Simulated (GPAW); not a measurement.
# Local fields in the dielectric function of H6PbCNCl3 (Pm), part 2 of 2

Aim: the dielectric function of H6PbCNCl3 (Pm), with and without local fields.

GPAW 26.7.0; LDA and many-body steps on it, plane waves.

So far. Step 3 (RPA response): The static value is 3.96. Step 4 (ALDA response): The static value is 4.16.

**5. RPA response, local-field cutoff (4×4×4 mesh, 258 bands, screening to 100 eV, broadening 0.2 eV)**

This step: linear response, RPA, on LDA, plane waves, PAW.

run.py

```python
import json
import numpy as np
from gpaw.mpi import world
from gpaw.response.df import DielectricFunction

df = DielectricFunction('full.gpw',
    ecut=100,
    nbands=258,
    eta=0.2,
    frequencies={'type': 'nonlinear', 'domega0': 0.05, 'omega2': 10.0},
    intraband=False,
    txt='df.txt')
res = {'optical': {}, 'eels': []}
for d in 'xyz':
    y0, y = df.get_dielectric_function(direction=d, xc='RPA', filename=None)
    res['optical'][d] = [y0.real, y0.imag, y.real, y.imag]
res['w'] = df.get_frequencies()
for q_c in [[0.75, 0, 0]]:
    res['eels'].append(df.get_eels_spectrum(q_c=q_c, xc='RPA', filename=None))

if world.rank == 0:
    with open('result.json', 'w') as f:
        json.dump(res, f, default=lambda x: x.tolist())
```

The run is started by

```console
mpirun -n 4 gpaw python run.py
```

Numbers of over 12 decimals in the logs are rounded to 6 here.

What it wrote:

```text
Using integrator: PointIntegrator
NonLinearFrequencyDescriptor(from 0.000 to 81.024 eV, 373 points)
Nonperiodic BCs:  [False False False]
Using integrator: PointIntegrator
NonLinearFrequencyDescriptor(from 0.000 to 81.024 eV, 373 points)
Nonperiodic BCs:  [False False False]

Calculating chi0 body with:
    Ground state adapter containing:
    Number of spins: 1
    Number of kpoints: 64
    Number of irreducible kpoints: 30
    Number of completely occupied states: 25
    Number of partially occupied states: 25
    Occupied states memory: 16.355515 M / cpu

    Linear response parametrization:
    q_c: [0.0, 0.0, 0.0]
    Number of frequency points: 373
    Planewave cutoff: 100.0
    Number of bands: 258
    Number of planewaves: 461
    Broadening (eta): 0.2
    comm.size: 4
    kncomm.size: 4
    blockcomm.size: 1

    Memory estimate of potentially large arrays:
        chi0_wGG: 1209.569290 M / cpu
Integrating chi0 body.

Symmetries of q_c:
    Direct symmetries (Uq -> q): 2
    Indirect symmetries (TUq -> q): 2
In total 4 allowed symmetries.

  [... matrices ...]
30 groups of equivalent kpoints. 53.125% reduction.

Integral kind: spectral function

Calculating chi0 optical extensions with:
    Ground state adapter containing:
    Number of spins: 1
    Number of kpoints: 64
    Number of irreducible kpoints: 30
    Number of completely occupied states: 25
    Number of partially occupied states: 25
    Occupied states memory: 16.355515 M / cpu

    Linear response parametrization:
    Number of frequency points: 373
    Planewave cutoff: 100.0
    Number of bands: 258
    Number of planewaves: 461
    Broadening (eta): 0.2
Integrating chi0 head and wings.

Symmetries of q_c:
    Direct symmetries (Uq -> q): 2
    Indirect symmetries (TUq -> q): 2
In total 4 allowed symmetries.

  [... matrices ...]
30 groups of equivalent kpoints. 53.125% reduction.

Integral kind: spectral function wings

Calculating chi0 body with:
    Ground state adapter containing:
    Number of spins: 1
    Number of kpoints: 64
    Number of irreducible kpoints: 30
    Number of completely occupied states: 25
    Number of partially occupied states: 25
    Occupied states memory: 16.355515 M / cpu

    Linear response parametrization:
    q_c: [0.75, 0.0, 0.0]
    Number of frequency points: 373
    Planewave cutoff: 100.0
    Number of bands: 258
    Number of planewaves: 443
    Broadening (eta): 0.2
    comm.size: 4
    kncomm.size: 4
    blockcomm.size: 1

    Memory estimate of potentially large arrays:
        chi0_wGG: 1116.956741 M / cpu
Integrating chi0 body.

Symmetries of q_c:
    Direct symmetries (Uq -> q): 2
    Indirect symmetries (TUq -> q): 0
In total 2 allowed symmetries.

  [... matrices ...]
48 groups of equivalent kpoints. 25.0% reduction.

Integral kind: spectral function
```

It took 4.3 min on 4 MPI ranks of Intel Xeon Platinum 8488C (Sapphire Rapids), shared host; peak memory 14 GiB; 17 min of CPU time.

This step gave:

```
ε at zero frequency           : 3.937
the same without local fields : 4.467
```

The static value is 3.94.

The ε₂ has structure finer than the step of the table below, so its rows give means over 2 eV, whole bins alone (the curve runs from 0 to 39.8 eV). Peaks (eV: height): xx, no local fields 3.4: 6.69, 12.6: 2.63; xx, local fields 3.4: 6.11, 13.0: 1.83; yy, no local fields 4.0: 4.46, 10.4: 2.87; yy, local fields 4.0: 4.16; zz, no local fields 4.4: 4.28, 10.2: 2.89.

RPA, broadening 0.2 eV. ε₂ against photon energy; means over each step:

```
photon energy (eV)  xx, no local fields  xx, local fields  yy, no local fields  yy, local fields  zz, no local fields  zz, local fields
                 2                 1.15             0.968                0.825             0.694                0.736             0.616
                 4                 4.09              3.84                 3.59              3.28                 3.36              3.06
                 6                 1.79              1.64                 2.02              1.82                 1.96              1.77
                 8                 2.04              1.34                 2.37              1.63                 2.06              1.41
                10                 2.45              1.66                 2.65              1.75                 2.56              1.60
                12                 2.35              1.55                 2.02              1.55                 2.17              1.50
                14                 1.57              1.22                 1.46              1.04                 1.64              1.18
                16                 1.32             0.921                 1.22             0.825                 1.25             0.878
                18                0.808             0.818                0.848             0.746                0.810             0.777
                20                0.568             0.662                0.588             0.658                0.589             0.658
                22                0.356             0.551                0.388             0.516                0.399             0.541
                24                0.215             0.382                0.260             0.395                0.255             0.413
                26                0.170             0.327                0.184             0.355                0.185             0.350
                28                0.131             0.303                0.135             0.306                0.136             0.314
                30                0.112             0.221                0.114             0.218                0.111             0.223
                32               0.0966             0.168               0.0994             0.176                0.103             0.179
                34               0.0848             0.132               0.0910             0.143               0.0914             0.147
                36               0.0813             0.106               0.0812             0.115               0.0840             0.121
                38               0.0784            0.0887               0.0805            0.0979               0.0777            0.0956
```

**6. RPA response, fewer bands (4×4×4 mesh, 30 bands, screening to 50 eV, broadening 0.2 eV)**

Edit run.py of step 5 so:

```diff
@@ -6,4 +6,4 @@
 df = DielectricFunction('full.gpw',
-    ecut=100,
-    nbands=258,
+    ecut=50,
+    nbands=30,
     eta=0.2,
@@ -17,3 +17,3 @@
 res['w'] = df.get_frequencies()
-for q_c in [[0.75, 0, 0]]:
+for q_c in []:
     res['eels'].append(df.get_eels_spectrum(q_c=q_c, xc='RPA', filename=None))
```

The run is started by

```console
mpirun -n 4 gpaw python run.py
```

What it wrote:

```text
Using integrator: PointIntegrator
NonLinearFrequencyDescriptor(from 0.000 to 25.707 eV, 250 points)
Nonperiodic BCs:  [False False False]
Using integrator: PointIntegrator
NonLinearFrequencyDescriptor(from 0.000 to 25.707 eV, 250 points)
Nonperiodic BCs:  [False False False]

Calculating chi0 body with:
    Ground state adapter containing:
    Number of spins: 1
    Number of kpoints: 64
    Number of irreducible kpoints: 30
    Number of completely occupied states: 25
    Number of partially occupied states: 25
    Occupied states memory: 16.355515 M / cpu

[...]
Ground state adapter containing:
    Number of spins: 1
    Number of kpoints: 64
    Number of irreducible kpoints: 30
    Number of completely occupied states: 25
    Number of partially occupied states: 25
    Occupied states memory: 16.355515 M / cpu

    Linear response parametrization:
    Number of frequency points: 250
    Planewave cutoff: 50.0
    Number of bands: 30
    Number of planewaves: 171
    Broadening (eta): 0.2
Integrating chi0 head and wings.

Symmetries of q_c:
    Direct symmetries (Uq -> q): 2
    Indirect symmetries (TUq -> q): 2
In total 4 allowed symmetries.

  [... matrices ...]
30 groups of equivalent kpoints. 53.125% reduction.

Integral kind: spectral function wings
```

Run time: 13 s. Hardware: 4 MPI ranks; peak memory 2.6 GiB.

This step gave:

```yaml
eps_at_zero_frequency: 3.289
the_same_without_local_fields: 3.446
```

**7. RPA response, scissors (4×4×4 mesh, 258 bands, screening to 50 eV, broadening 0.2 eV)**

Edit run.py of step 6 so:

```diff
@@ -7,3 +7,3 @@
     ecut=50,
-    nbands=30,
+    nbands=258,
     eta=0.2,
@@ -11,2 +11,3 @@
     intraband=False,
+    eshift=0.5,
     txt='df.txt')
```

The run is started by

```console
mpirun -n 4 gpaw python run.py
```

What it wrote:

```text
Using integrator: PointIntegrator
NonLinearFrequencyDescriptor(from 0.000 to 81.024 eV, 373 points)
Nonperiodic BCs:  [False False False]
Using integrator: PointIntegrator
NonLinearFrequencyDescriptor(from 0.000 to 81.024 eV, 373 points)
Nonperiodic BCs:  [False False False]

Calculating chi0 body with:
    Ground state adapter containing:
    Number of spins: 1
    Number of kpoints: 64
    Number of irreducible kpoints: 30
    Number of completely occupied states: 25
    Number of partially occupied states: 25
    Occupied states memory: 16.355515 M / cpu

[...]
Ground state adapter containing:
    Number of spins: 1
    Number of kpoints: 64
    Number of irreducible kpoints: 30
    Number of completely occupied states: 25
    Number of partially occupied states: 25
    Occupied states memory: 16.355515 M / cpu

    Linear response parametrization:
    Number of frequency points: 373
    Planewave cutoff: 50.0
    Number of bands: 258
    Number of planewaves: 171
    Broadening (eta): 0.2
Integrating chi0 head and wings.

Symmetries of q_c:
    Direct symmetries (Uq -> q): 2
    Indirect symmetries (TUq -> q): 2
In total 4 allowed symmetries.

  [... matrices ...]
30 groups of equivalent kpoints. 53.125% reduction.

Integral kind: spectral function wings
```

The job ended after 1.8 min (4 MPI ranks; peak memory 3.8 GiB).

Numbers from this step:

| Property | Result |
| --- | --- |
| ε at zero frequency | 3.707 |
| the same without local fields | 4.163 |

The static value is 3.71.

**8. RPA response, q off the mesh (4×4×4 mesh, 258 bands, screening to 30 eV, broadening 0.2 eV)**

Edit run.py of step 7 so:

```diff
@@ -6,3 +6,3 @@
 df = DielectricFunction('full.gpw',
-    ecut=50,
+    ecut=30,
     nbands=258,
@@ -11,3 +11,2 @@
     intraband=False,
-    eshift=0.5,
     txt='df.txt')
@@ -18,3 +17,3 @@
 res['w'] = df.get_frequencies()
-for q_c in []:
+for q_c in [[0.137, 0, 0]]:
     res['eels'].append(df.get_eels_spectrum(q_c=q_c, xc='RPA', filename=None))
```

The run is started by

```console
mpirun -n 4 gpaw python run.py
```

What it wrote:

```text
Using integrator: PointIntegrator
NonLinearFrequencyDescriptor(from 0.000 to 81.024 eV, 373 points)
Nonperiodic BCs:  [False False False]
Using integrator: PointIntegrator
NonLinearFrequencyDescriptor(from 0.000 to 81.024 eV, 373 points)
Nonperiodic BCs:  [False False False]

Calculating chi0 body with:
    Ground state adapter containing:
    Number of spins: 1
    Number of kpoints: 64
    Number of irreducible kpoints: 30
    Number of completely occupied states: 25
    Number of partially occupied states: 25
    Occupied states memory: 16.355515 M / cpu

[...]
Number of frequency points: 373
    Planewave cutoff: 30.0
    Number of bands: 258
    Number of planewaves: 81
    Broadening (eta): 0.2
    comm.size: 4
    kncomm.size: 4
    blockcomm.size: 1

    Memory estimate of potentially large arrays:
        chi0_wGG: 37.342117 M / cpu
Integrating chi0 body.

Symmetries of q_c:
    Direct symmetries (Uq -> q): 2
    Indirect symmetries (TUq -> q): 0
In total 2 allowed symmetries.

  [... matrices ...]
48 groups of equivalent kpoints. 25.0% reduction.

Integral kind: spectral function

--- the script ended with ---
ValueError: Requested k-point is not on the grid. Please check that your q-points of interest are commensurate with the k-point grid.
```

Wall time 1.9 min (4 MPI ranks); peak memory 2.7 GiB.

The run stopped with an error after 1.9 min.

The program's words: ValueError: Requested k-point is not on the grid. Please check that your q-points of interest are commensurate with the k-point grid.

The fault put into this input: q off the mesh.

**9. The runs together**

Times are wall times on 4 MPI ranks of Intel Xeon Platinum 8488C (Sapphire Rapids), shared host, good to a factor of about two.

```
                                                                                             run  ε(0)  without local fields     time
                                                                                    RPA response  3.96                  4.47  6.1 min
                                                                                   ALDA response  4.16                  4.47  3.2 min
RPA response, local-field cutoff (4×4×4 mesh, 258 bands, screening to 100 eV, broadening 0.2 eV)  3.94                  4.47  4.3 min
         RPA response, fewer bands (4×4×4 mesh, 30 bands, screening to 50 eV, broadening 0.2 eV)  3.29                  3.45     13 s
           RPA response, scissors (4×4×4 mesh, 258 bands, screening to 50 eV, broadening 0.2 eV)  3.71                  4.16  1.8 min
```

**10. What came out**

* RPA response: ε(0) 3.96
* ALDA response: ε(0) 4.16
* RPA response, local-field cutoff (4×4×4 mesh, 258 bands, screening to 100 eV, broadening 0.2 eV): ε(0) 3.94
* RPA response, fewer bands (4×4×4 mesh, 30 bands, screening to 50 eV, broadening 0.2 eV): ε(0) 3.29
* RPA response, scissors (4×4×4 mesh, 258 bands, screening to 50 eV, broadening 0.2 eV): ε(0) 3.71

What this shows: In the optical limit the electronic ε(0) is 3.96, against 4.47 without local fields. ALDA response: ε(0) = 4.16. RPA response, local-field cutoff (4×4×4 mesh, 258 bands, screening to 100 eV, broadening 0.2 eV): ε(0) = 3.94. RPA response, fewer bands (4×4×4 mesh, 30 bands, screening to 50 eV, broadening 0.2 eV): ε(0) = 3.29. RPA response, scissors (4×4×4 mesh, 258 bands, screening to 50 eV, broadening 0.2 eV): ε(0) = 3.71. ε(0) converges slowly with a Γ-centred mesh, and this one is not shown settled. Unless a shift is named, the levels are those of the density functional, and only a kernel with a long-range part can bind an exciton.

[Paths, hosts, dates, memory and timing lines, banners, echoed tables and standing remarks are left out of the program output.]

[Logs are printed without paths, hosts, clocks, repeated set-up lines and the standing remarks that a program may print on its own settings, such as how far it seeks lower states.]

[Runs of the session that timed out or met a known fault of the program may be left out.]

[Hosts, paths, dates, database ids (printed as entryN), source tags and the programs' standing remarks are cut or masked in the printed files.]
